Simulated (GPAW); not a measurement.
Computed results, one entry a study.

Sr2MgReO6 (I4/m): the O K absorption edge. The structure is tetragonal, space group I4/m (No. 87). Conventional cell: a = 5.621 Å, b = 5.621 Å, c = 8.036 Å, α = 90.00°, β = 90.00°, γ = 90.00°. Re has 6 O at 1.94 to 1.95 Å nearest. Nearest to Sr lie 12 O at 2.65 to 3.01 Å. Nearest to Mg lie 6 O at 2.07 Å. O has 1 Re at 1.94 Å and 1 Mg at 2.07 Å and 4 Sr at 2.65 to 3.01 Å nearest. Nearest to O lie 1 Re at 1.95 Å and 1 Mg at 2.07 Å and 4 Sr at 2.81 Å. Farther neighbours and most contacts between anions are not listed. The calculation used X-ray absorption from dipole matrix elements to empty bands, plane-wave PAW LDA (and 1 further level or step) in GPAW 26.7.0, with absorber element O, edge K, core hole XCH, cutoff 500 eV, 5×5×5 k-mesh, smearing width 0.1 eV, charge keyword -1 e, hole distance 5.621 Å, k mesh spectrum 6×6×6, empty bands 84, core width tabulated 0.1559 eV in one of its runs. The absorber and edge are O K, atom 5 of the ground-state input (counted from 1). The surroundings are 1 Re at 1.94 Å and 1 Mg at 2.07 Å (bent, 165°, site symmetry m) and the highest intensity below 16 eV is 4.7 eV above the zero, height 3.13. The photon energy of the zero, with the added terms is 525.2 eV (raw 534.0 eV; LDA puts this hole about 4 eV below PBE, itself good to a few eV). It took 4 runs, 6.1 min in all on 4 MPI ranks of Intel Xeon Platinum 8488C (Sapphire Rapids), shared host (the runs of this entry). The O K edge of atom 5, with 1 Re at 1.94 Å and 1 Mg at 2.07 Å (bent, 165°, site symmetry m), has its highest intensity of the first 16 eV at 4.7 eV above the zero, near 530 eV in photon energy (LDA puts this hole about 4 eV below PBE, itself good to a few eV), 3.1 times the mean level of the first 20 eV (Gaussian full width 0.9 eV up to 4 eV, rising linearly to 3.5 eV at 25 eV). The O K spectra of the 2 sites differ in shape by up to 8 % r.m.s. after the best shift, and their zeros spread over 0.01 eV. The primitive cell holds an odd number of electrons, so a spin-paired run has to come out metallic; that is right for a metal, but some such compounds are magnetic or distorted insulators. The holes are only 5.6 Å apart, so the shape is probably not converged with cell size; no larger cell was run here. The mesh is coarse (0.26 Å⁻¹ between points), so small maxima may be mesh ripples. The structure is a computed Materials Project entry and may be a hypothetical form.

[Hosts, paths, dates, database ids (printed as entryN), source tags and the programs' standing remarks are cut or masked in the printed files.]

[Lists of maxima count a maximum above −3 eV only where it reaches 4 % of the highest in the window and stands out from its surroundings by 2 % of it (1.5 % where it reaches 55 %); shoulders and weaker maxima are passed over, and of the rest the first, up to two pre-edge ones and the few strongest are named.]
